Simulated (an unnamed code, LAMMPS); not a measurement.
## Glassy 94B2O3-6CaO (mol %) (77 atoms): cost and accuracy of settings

Aim: see how far forces, energy, pressure and gap of glassy 94B2O3-6CaO (mol %) (77 atoms) move when the settings change, and what each change costs. A setting counts as converged where the r.m.s. difference of forces stays under 1 % of the r.m.s. force.

Program: the unnamed code. Level of theory: Kohn-Sham DFT, PBE, PAW (set soft_2), plane waves. Results are calculated unless marked as measured.

### 1. Starting point

The cell holds 77 atoms: 30 B, 1 Ca and 46 O. Its edges and angles: a = 9.577 Å, b = 9.577 Å, c = 9.577 Å, α = 90.0°, β = 90.0°, γ = 90.0°. 77 atoms (30 B, 1 Ca, 46 O) placed at random at 1.98 g/cm³, melted at 3000 K for 20 ps at fixed volume with the Buckingham and Coulomb pair potential of Guillot and Sator (Geochim. Cosmochim. Acta 71, 1249 (2007)) with the boron terms of Wang et al. (J. Non-Cryst. Solids 498, 294 (2018)). Quenched from 3000 K to 300 K at 20 K/ps and fixed volume, held 10 ps at zero pressure.

Limits known from the start: The quench rate of 20 K/ps far exceeds what a furnace or splat quench reaches, so expect more defects and frozen-in strain than in a real sample. The network of bonds at the start is that of the classical potential that made the cell, and needn't be the one that DFT or experiment would give. Only the Γ point is sampled in the main run, in a cell whose shortest periodic width is 10 Å.

### 2. How the cell was made

A classical potential supplies the starting structure, since it reaches far longer times than DFT.

This step: classical MD, Buckingham and Coulomb pair potential of Guillot and Sator (Geochim. Cosmochim. Acta 71, 1249 (2007)) with the boron terms of Wang et al. (J. Non-Cryst. Solids 498, 294 (2018)) (LAMMPS 22 Jul 2025 - Update 4).

in.lmp reads:

```
# melt-quench of B30Ca1O46
units metal
atom_style charge
boundary p p p
region box block 0 9.7341 0 9.7341 0 9.7341
create_box 3 box
mass 1 10.8100   # B
mass 2 40.0780   # Ca
mass 3 15.9990   # O
create_atoms 1 random 30 812478 NULL overlap 1.5 maxtry 2000
create_atoms 2 random 1 812485 NULL overlap 1.5 maxtry 2000
create_atoms 3 random 46 812492 NULL overlap 1.5 maxtry 2000
pair_style buck/coul/long 9.0
pair_coeff * * 0.0 1.0 0.0
pair_coeff 1 3 206941.81 0.124 35.0018   # B-O
pair_coeff 2 3 155667.70 0.178 42.2597   # Ca-O
pair_coeff 3 3 9022.79 0.265 85.0921   # O-O
pair_coeff 1 1 484.40 0.35 0.0   # B-B
set type 1 charge 1.4175
set type 2 charge 0.945
set type 3 charge -0.945
kspace_style pppm 1.0e-4
neigh_modify delay 0 every 1 check yes
thermo_style custom step time temp pe press density
thermo_modify norm yes
timestep 0.001
thermo 100
min_style cg
minimize 1e-4 1e-4 200 2000
reset_timestep 0
velocity all create 3000 812479 mom yes dist gaussian
fix lim all nve/limit 0.05
fix lan all langevin 3000 3000 0.1 812480 zero yes
thermo 500
# [... 8 lines left out ...]
fix md all nvt temp 3000 300 0.1
run 135000 post no
unfix md
thermo 3333
fix md all npt temp 300 300 0.1 iso 0 0 1
run 10000 post no
unfix md
write_dump all custom glass.dump id type xs ys zs modify sort id
```

Launch:

```console
$ lmp -in in.lmp -log none -nocite
```

Numbers of over 12 decimals in the logs are rounded to 6 here.

What it wrote:

```text
LAMMPS (22 Jul 2025 - Update 4)
Created orthogonal box = (0 0 0) to (9.7341 9.7341 9.7341)
Created 30 atoms
Created 1 atoms
Created 46 atoms
PPPM initialization ...
  G vector (1/distance) = 0.32521747
  grid = 8 8 8
  estimated relative force accuracy = 6.846399e-05
   Step          Time           Temp          PotEng         Press         Density
         0   0              0              0.1356792      1057515        1.9810042
        94   0.094          0             -11.457405     -4863.6226      1.9810042
Minimization stats:
  Stopping criterion = energy tolerance
  Energy initial, next-to-last, final =
     0.135679204721742    -11.45644186196  -11.4574048239576
  Force two-norm initial, final = 351.16499 3.9310801
  Iterations, force evaluations = 94 149
   Step          Time           Temp          PotEng         Press         Density
         0   0              3000          -11.457405      29265.975      1.9810042
       500   0.5            2885.8413     -11.281226      47646.013      1.9810042
      1000   1              2844.8123     -11.257152      12921.499      1.9810042
   Step          Time           Temp          PotEng         Press         Density
      1000   1              2844.8123     -11.257152      12921.499      1.9810042
      3333   3.333          2736.962      -11.296565     -64429.03       1.9810042
      6666   6.666          2946.1928     -11.306367     -4269.357       1.9810042
      9999   9.999          2889.8194     -11.175568     -62589.747      1.9810042
     13332   13.332         3190.4086     -11.297627     -7130.778       1.9810042
     16665   16.665         2825.454      -11.264603      5349.568       1.9810042
     19998   19.998         3028.9804     -11.259448      22679.131      1.9810042
[... 1 line left out ...]
   Step          Time           Temp          PotEng         Press         Density
[... 12 lines left out ...]
   Step          Time           Temp          PotEng         Press         Density
[... 1 line left out ...]
    156651   156.651        338.38225     -11.683509      1927.8751      2.1036043
    159984   159.984        287.31608     -11.684651      3391.079       2.0765538
    163317   163.317        259.85018     -11.683489     -22427.099      2.0547135
    166000   166            296.39615     -11.680223      2168.283       2.0803176
```

### 3. Plane-wave single point

The first run fixes the reference, at a cutoff of 420 eV.

input.yaml reads:

```yaml
crystal:
  lattice:
    - [9.57667, 0.0, 0.0]
    - [0.0, 9.57667, 0.0]
    - [0.0, 0.0, 9.57667]
  atoms:
    - { symbol: B, position: [0.12388, 0.88957, 0.39872] }
    - { symbol: B, position: [0.0592, 0.69426, 0.98042] }
    - { symbol: B, position: [0.66772, 0.7473, 0.37737] }
    - { symbol: B, position: [0.46467, 0.85402, 0.20616] }
    - { symbol: B, position: [0.59792, 0.38911, 0.75804] }
    - { symbol: B, position: [0.06427, 0.36633, 0.84674] }
    - { symbol: B, position: [0.82279, 0.10116, 0.24578] }
    - { symbol: B, position: [0.77548, 0.87412, 0.76647] }
    - { symbol: B, position: [0.07299, 0.97748, 0.91308] }
    - { symbol: B, position: [0.3573, 0.99441, 0.49768] }
    - { symbol: B, position: [0.03386, 0.00659, 0.62766] }
    - { symbol: B, position: [0.2298, 0.44306, 0.53645] }
    - { symbol: B, position: [0.66157, 0.51589, 0.12659] }
    - { symbol: B, position: [0.03887, 0.4599, 0.33731] }
    - { symbol: B, position: [0.40531, 0.81435, 0.70642] }
    - { symbol: B, position: [0.089, 0.10839, 0.15638] }
    - { symbol: B, position: [0.91039, 0.39763, 0.09048] }
    - { symbol: B, position: [0.61504, 0.63795, 0.62397] }
    - { symbol: B, position: [0.33002, 0.23575, 0.16624] }
    - { symbol: B, position: [0.19432, 0.64576, 0.74637] }
    - { symbol: B, position: [0.34341, 0.33728, 0.89466] }
    - { symbol: B, position: [0.65893, 0.12926, 0.81214] }
    - { symbol: B, position: [0.94565, 0.2807, 0.60275] }
    - { symbol: B, position: [0.42287, 0.45148, 0.27013] }
    - { symbol: B, position: [0.93816, 0.73178, 0.31317] }
    - { symbol: B, position: [0.27091, 0.64996, 0.16827] }
    - { symbol: B, position: [0.44691, 0.27242, 0.47841] }
    - { symbol: B, position: [0.78243, 0.70477, 0.9931] }
    - { symbol: B, position: [0.72702, 0.2773, 0.44774] }
    - { symbol: B, position: [0.60784, 0.04654, 0.06532] }
    - { symbol: Ca, position: [0.92149, 0.57948, 0.62321] }
    - { symbol: O, position: [0.67107, 0.63784, 0.05376] }
    - { symbol: O, position: [0.81916, 0.79834, 0.6517] }
    - { symbol: O, position: [0.64848, 0.64794, 0.48198] }
    - { symbol: O, position: [0.68371, 0.27068, 0.77309] }
    - { symbol: O, position: [0.11509, 0.40322, 0.4495] }
    - { symbol: O, position: [0.40012, 0.30664, 0.27446] }
    - { symbol: O, position: [0.39451, 0.926, 0.61691] }
    - { symbol: O, position: [0.20824, 0.36288, 0.85055] }
    - { symbol: O, position: [0.98148, 0.13836, 0.57631] }
    - { symbol: O, position: [0.2609, 0.9361, 0.40827] }
    - { symbol: O, position: [0.98941, 0.39867, 0.21616] }
    - { symbol: O, position: [0.4633, 0.37967, 0.81913] }
    - { symbol: O, position: [0.99849, 0.35275, 0.71808] }
    - { symbol: O, position: [0.07895, 0.62305, 0.83725] }
    - { symbol: O, position: [0.05533, 0.8213, 0.2897] }
    - { symbol: O, position: [0.75892, 0.16187, 0.35986] }
    - { symbol: O, position: [0.79936, 0.77496, 0.3131] }
    - { symbol: O, position: [0.64033, 0.51808, 0.70782] }
    - { symbol: O, position: [0.286, 0.75431, 0.76289] }
    - { symbol: O, position: [0.35098, 0.27318, 0.02576] }
    - { symbol: O, position: [0.97128, 0.36582, 0.96439] }
    - { symbol: O, position: [0.96547, 0.09039, 0.23391] }
    - { symbol: O, position: [0.05828, 0.00417, 0.7709] }
    - { symbol: O, position: [0.06153, 0.90388, 0.53116] }
    - { symbol: O, position: [0.52647, 0.73914, 0.68761] }
    - { symbol: O, position: [0.40692, 0.13102, 0.4902] }
    - { symbol: O, position: [0.73144, 0.01382, 0.75748] }
    - { symbol: O, position: [0.20302, 0.56387, 0.62316] }
    - { symbol: O, position: [0.36195, 0.76415, 0.16095] }
    - { symbol: O, position: [0.35572, 0.38207, 0.52532] }
    - { symbol: O, position: [0.08598, 0.83796, 0.9593] }
    - { symbol: O, position: [0.21148, 0.16588, 0.20785] }
    - { symbol: O, position: [0.83944, 0.33506, 0.51692] }
    - { symbol: O, position: [0.76828, 0.41825, 0.1138] }
    - { symbol: O, position: [0.77145, 0.80995, 0.89639] }
    - { symbol: O, position: [0.55255, 0.49841, 0.22028] }
    - { symbol: O, position: [0.5801, 0.09696, 0.9316] }
    - { symbol: O, position: [0.5918, 0.30571, 0.48121] }
    - { symbol: O, position: [0.54954, 0.81604, 0.32201] }
    - { symbol: O, position: [0.50673, 0.9751, 0.13861] }
    - { symbol: O, position: [0.07566, 0.08025, 0.01438] }
    - { symbol: O, position: [0.91671, 0.65795, 0.02802] }
    - { symbol: O, position: [0.16161, 0.62994, 0.07747] }
    - { symbol: O, position: [0.98065, 0.59649, 0.36206] }
    - { symbol: O, position: [0.31087, 0.54136, 0.26307] }
    - { symbol: O, position: [0.74296, 0.06464, 0.12846] }
kpoints:
  mp_grid: { grid: [1, 1, 1] }
hamiltonian:
  xc: pbe
scf:
  occupations: { method: fixed }
output:
  forces: true
  stress: true
  populations: true
  dos:
    method: { smearing: { sigma: 0.1 } }
    de: 0.1
    projected: { site_lists: { B: [B], Ca: [Ca], O: [O] } }
  eigenvalues: true
  write_density: true
  write_potential: true
  volumetric_format: npy
```

Launch:

```console
$ dft run input.yaml --threads 4 --pin off --max-ram 8192MiB --backend cpu --events-out ev --progress --plain --runs-dir out
```

What it wrote:

```text
Engine: dft, x86_64-unknown-linux-gnu
Pseudopotentials: kind: paw
Pseudopotential: B, paw, valence charge 3, recommended cutoff 420 eV (normal), B.paw
Pseudopotential: Ca, paw, valence charge 10, recommended cutoff 420 eV (normal), Ca.paw
Pseudopotential: O, paw, valence charge 6, recommended cutoff 420 eV (normal), O.paw
[... 5 lines on functional and potentials left out ...]
Crystal: 77 atoms, lattice volume = 878.301 Å³
Basis set: ecut = 420 eV, 17077 PW (Γ), exchange–correlation on 144×144×144 points (8 copies of the dense FFT grid, shifted against one another)
Bands: 265, of which v1, the nominal top of the filled ones, is band 188 counted from 1 (187 counted from 0)
Symmetry: 1 space group operations
Space group: P1 (ITA 1), of the structure as read, at distance tolerance 9.6e-5 Å
k-points: 1
[... 7 lines on functional and potentials left out ...]
Initial density: superposition of atomic densities (neutral atoms: chi_scale 0, normalization atom), corrected by the library's trained network
Initial wavefunctions: pseudopotential atomic-orbital guess
Functional: x = pbe(κ = 0.804, μ = 0.219515), c = pbe(β = 0.066725)
SCF iter   1: F=—  HF=-32654.136346 eV  |F-HF|=—  |Δ(HF+E_count)|=         —  Δρ=4.46e-3  dr2=1.76e-1  ethr=1.77e-3  ⟨swp⟩=6.0  Hψ=947  notcnv=0  defer=74
preconditioner: auto → Resta (q_TF=auto, 2.369 Å⁻¹)  ε∞=3.1  [insulator: Δε(μ)=4.178 eV  Ē_g=16.732 eV  n_scr=202 (ndim 8)  ℏωp=24.2 eV  f_vac=0.163  ε∞_Penn≈3.1]
SCF iter   2: F=—  HF=-32654.125809 eV  |F-HF|=—  |Δ(HF+E_count)|=   1.05e-2  Δρ=2.18e-3  dr2=2.85e-2  ethr=4.67e-5  ⟨swp⟩=3.0  Hψ=490  notcnv=0  defer=75
SCF iter   3: F=—  HF=-32654.128408 eV  |F-HF|=—  |Δ(HF+E_count)|=   2.60e-3  Δρ=9.07e-4  dr2=8.18e-3  ethr=7.58e-6  ⟨swp⟩=3.0  Hψ=335  notcnv=0  defer=75
SCF iter   4: F=—  HF=-32654.128917 eV  |F-HF|=—  |Δ(HF+E_count)|=   5.09e-4  Δρ=2.59e-4  dr2=5.80e-4  ethr=2.18e-6  ⟨swp⟩=3.0  Hψ=335  notcnv=0  defer=75
SCF iter   5: F=—  HF=-32654.128963 eV  |F-HF|=—  |Δ(HF+E_count)|=   4.62e-5  Δρ=1.60e-4  dr2=1.90e-4  ethr=1.54e-7  ⟨swp⟩=3.0  Hψ=334  notcnv=0  defer=75
SCF iter   6: F=—  HF=-32654.128985 eV  |F-HF|=—  |Δ(HF+E_count)|=   2.16e-5  Δρ=4.13e-5  dr2=1.44e-5  ethr=5.04e-8  ⟨swp⟩=3.0  Hψ=332  notcnv=0  defer=75
SCF iter   7: F=—  HF=-32654.130262 eV  |F-HF|=—  |Δ(HF+E_count)|=   1.28e-3  Δρ=2.13e-5  dr2=3.25e-6  ethr=3.83e-9  ⟨swp⟩=3.0  Hψ=454  notcnv=0  defer=75
SCF iter   8: F=—  HF=-32654.130262 eV  |F-HF|=—  |Δ(HF+E_count)|=   4.14e-7  Δρ=5.83e-6  dr2=2.87e-7  ethr=8.64e-10  ⟨swp⟩=3.0  Hψ=350  notcnv=0  defer=75
SCF iter   9: F=-32654.130262 eV  HF=-32654.130262 eV  |F-HF|=1.60e-8  |Δ(HF+E_count)|=   2.53e-7  Δρ=1.95e-6  dr2=3.33e-8  ethr=2.66e-11  ⟨swp⟩=27.0  Hψ=2775  notcnv=0
SCF 1 converged in 9 iterations: F = -32654.130262 eV  dr2 = 3.33e-8
  greatest PAW one-centre occupation: 0.995 electrons in one spin orbital (limit 2), on the Ca atom at site 30 (counted from 0), in its partial waves of l = 0
SCF converged after 9 iterations
Free energy (F): -32654.130262 eV
Harris-Foulkes:  -32654.130262 eV  (|F-HF|=1.60e-8)
Internal energy: -32654.130262 eV  (E = F + TS)
E sigma→0 (E₀):  -32654.130262 eV
Fermi energy:    2.540145 eV
--- Per-component energies (eV) ---
  E_band       = -2345.715954
  E_kinetic    = 9777.898345
  E_local      = -26349.199047  (includes V_loc(G=0)·N_el)
  E_nonlocal   = 2621.054676
  E_hartree    = 9500.227514
  E_xc         = -4432.025608
  E_vxc        = -5561.428450  (∫ρ·V_xc dr)
  E_paw        = -10527.926094  (= ΣΔE_a)
  E_vpaw       = -1834.612667  (= ΣTr[D̂ρ^β])
  E_aug_tail   = 0.117749  (compensation charges beyond the density's cutoff)
  E_ewald      = -13244.277797
  E_smearing   = -0.000000  (= −TS)
  E_closure    = 0.000000  (closes the sum)
  Σ components = -32654.130262   (vs F -32654.130262, Δ=0.00e0)
--- Forces (eV/Å), atoms counted from 1 ---
  atom   1  B      0.12314966     0.28657431     1.77240637
  atom   2  B      0.34588616     0.93642632    -0.27130727
  atom   3  B     -1.06386214     0.87366974    -1.16950683
  atom   4  B      1.44167071    -1.12381351     0.33769261
  atom   5  B     -1.31085942    -0.82312629     1.57375079
  atom   6  B     -0.33510154    -0.38611760     2.26536788
  atom   7  B     -0.67134473     0.62489877    -1.12622158
  atom   8  B      0.05808749    -1.22387971    -1.01064049
  atom   9  B     -0.08858916    -2.98441795     0.79512349
  atom  10  B     -0.34531121     1.08322401     1.33976270
  atom  11  B     -0.40929928     2.02072459     0.65707364
  atom  12  B     -0.97832900     1.56271887    -0.14711846
  atom  13  B      0.83974878    -0.66546672     0.51603935
  atom  14  B     -1.36760327     0.96935976    -1.14564920
[...]
atom  76  O     -0.46185456    -0.41553370     0.21363054
  atom  77  O     -1.02306041     0.08689971    -0.50633133
  max |Σ_I F_I| component: 7.02e-6 eV/Å
--- Stress (GPa, compression-positive) ---
      -10.265376       0.015777      -0.081745
        0.015772      -7.733022      -0.543257
       -0.081736      -0.543268      -8.439535
  P = ⅓ Tr σ = -8.8126 GPa (-88.126 kbar)
--- Band table (eV) ---
  k-point 0: bands = ["-37.3753", "-18.9487", "-18.7237", "-18.6153", [... 249 levels ...], "13.3399", "13.3679", "13.3945", "13.4457", "13.5662", "13.6380", "13.7143", "13.8418", "13.8862", "13.9795", "14.0294", "14.0947"]
--- Löwdin populations: 77 sites ---
  site symbol       q [e]
     0      B      2.3260
     1      B      2.3888
     2      B      2.3051
[...]
76      O      6.4004
  spilling = 0.009059 (of n_electrons = 376.000000)
```

The job ended after 9.2 s (4 threads of Intel Xeon Platinum 8259CL at 2.50GHz (Skylake/Cascade Lake), shared host; peak memory 1.2 GiB; 32 s of CPU time).

Numbers from this run:

```
free energy                                      : -32654.1303 eV
free energy per atom                             : -424.0796 eV/atom
SCF cycles                                       : 9
pressure                                         : -8.813 GPa
r.m.s. force component                           : 1.006 eV/Å
longest force                                    : 4.209 eV/Å
Fermi energy                                     : 2.54 eV
gap (highest filled to lowest empty level) : 4.052 eV
spilling of the projection                       : 0.009059
```

The r.m.s. force component of 1.0 eV/Å and the pressure of -8.8 GPa set the scale for the differences below.

### 4. K-mesh 2×2×2

A denser mesh tests the sampling of the Brillouin zone.

input.yaml, the sections that differ from step 3:

```yaml
kpoints:
  mp_grid: { grid: [2, 2, 2] }
output:
  forces: true
  stress: true
  populations: true
  dos:
    method: { smearing: { sigma: 0.15 } }
    de: 0.1
    projected: { site_lists: { B: [B], Ca: [Ca], O: [O] } }
  eigenvalues: true
# crystal, hamiltonian, scf: as in step 3
```

What it wrote:

```text
[...]
Crystal: 77 atoms, lattice volume = 878.301 Å³
Basis set: ecut = 420 eV, 17077 PW (Γ), exchange–correlation on 144×144×144 points (8 copies of the dense FFT grid, shifted against one another)
Bands: 265, of which v1, the nominal top of the filled ones, is band 188 counted from 1 (187 counted from 0)
Symmetry: 1 space group operations
[...]
k-points: 8
[...]
SCF iter   1: F=—  HF=-32654.156470 eV  |F-HF|=—  |Δ(HF+E_count)|=         —  Δρ=4.39e-3  dr2=1.72e-1  ethr=1.77e-3  ⟨swp⟩=6.2  Hψ=7529  notcnv=0  defer=596
[...]
SCF iter   8: F=—  HF=-32654.149427 eV  |F-HF|=—  |Δ(HF+E_count)|=   4.22e-7  Δρ=5.31e-6  dr2=2.41e-7  ethr=8.98e-10  ⟨swp⟩=2.4  Hψ=2794  notcnv=0  defer=600
SCF iter   9: F=-32654.149427 eV  HF=-32654.149427 eV  |F-HF|=7.19e-9  |Δ(HF+E_count)|=   2.55e-7  Δρ=2.09e-6  dr2=3.51e-8  ethr=2.66e-11  ⟨swp⟩=21.6  Hψ=15662  notcnv=0
SCF 1 converged in 9 iterations: F = -32654.149427 eV  dr2 = 3.51e-8
[...]
SCF converged after 9 iterations
Free energy (F): -32654.149427 eV
[...]
Internal energy: -32654.149427 eV  (E = F + TS)
E sigma→0 (E₀):  -32654.149427 eV
Fermi energy:    2.542432 eV
[...]
Σ components = -32654.149427   (vs F -32654.149427, Δ=0.00e0)
--- Forces (eV/Å), atoms counted from 1 ---
  atom   1  B      0.11672517     0.29331705     1.76768102
  atom   2  B      0.34652596     0.93672402    -0.28368963
  atom   3  B     -1.06491549     0.87438199    -1.17867534
  atom   4  B      1.43839846    -1.11714169     0.33627033
[...]
atom  77  O     -1.01241446     0.08386100    -0.50620809
  max |Σ_I F_I| component: 1.15e-5 eV/Å
--- Stress (GPa, compression-positive) ---
      -10.227862       0.010675      -0.079006
        0.010669      -7.712238      -0.550429
       -0.078998      -0.550439      -8.447218
  P = ⅓ Tr σ = -8.7958 GPa (-87.958 kbar)
--- Band table (eV; the first three rows and the last of 8) ---
[...]
--- Löwdin populations: 77 sites ---
  site symbol       q [e]
     0      B      2.3256
     1      B      2.3881
     2      B      2.3051
[...]
76      O      6.4007
  spilling = 0.009070 (of n_electrons = 376.000000)
```

It took 53 s on 4 threads; peak memory 4.9 GiB.

Forces differ from the reference by 7.0 meV/Å r.m.s., 0.69 % of their size, within a tolerance of 1 %; the energy by -0.25 meV/atom and the gap by -0.029 eV. It took 53 s and 9 cycles; the reference's time can't be set against it, since the two runs asked for unlike analyses.

[end of part 1 of 3]

[Logs are printed without paths, hosts, clocks, repeated set-up lines and the standing remarks that a program may print on its own settings, such as how far it seeks lower states.]

[Hosts, paths, dates, database ids (printed as entryN), source tags and the programs' standing remarks are cut or masked in the printed files.]
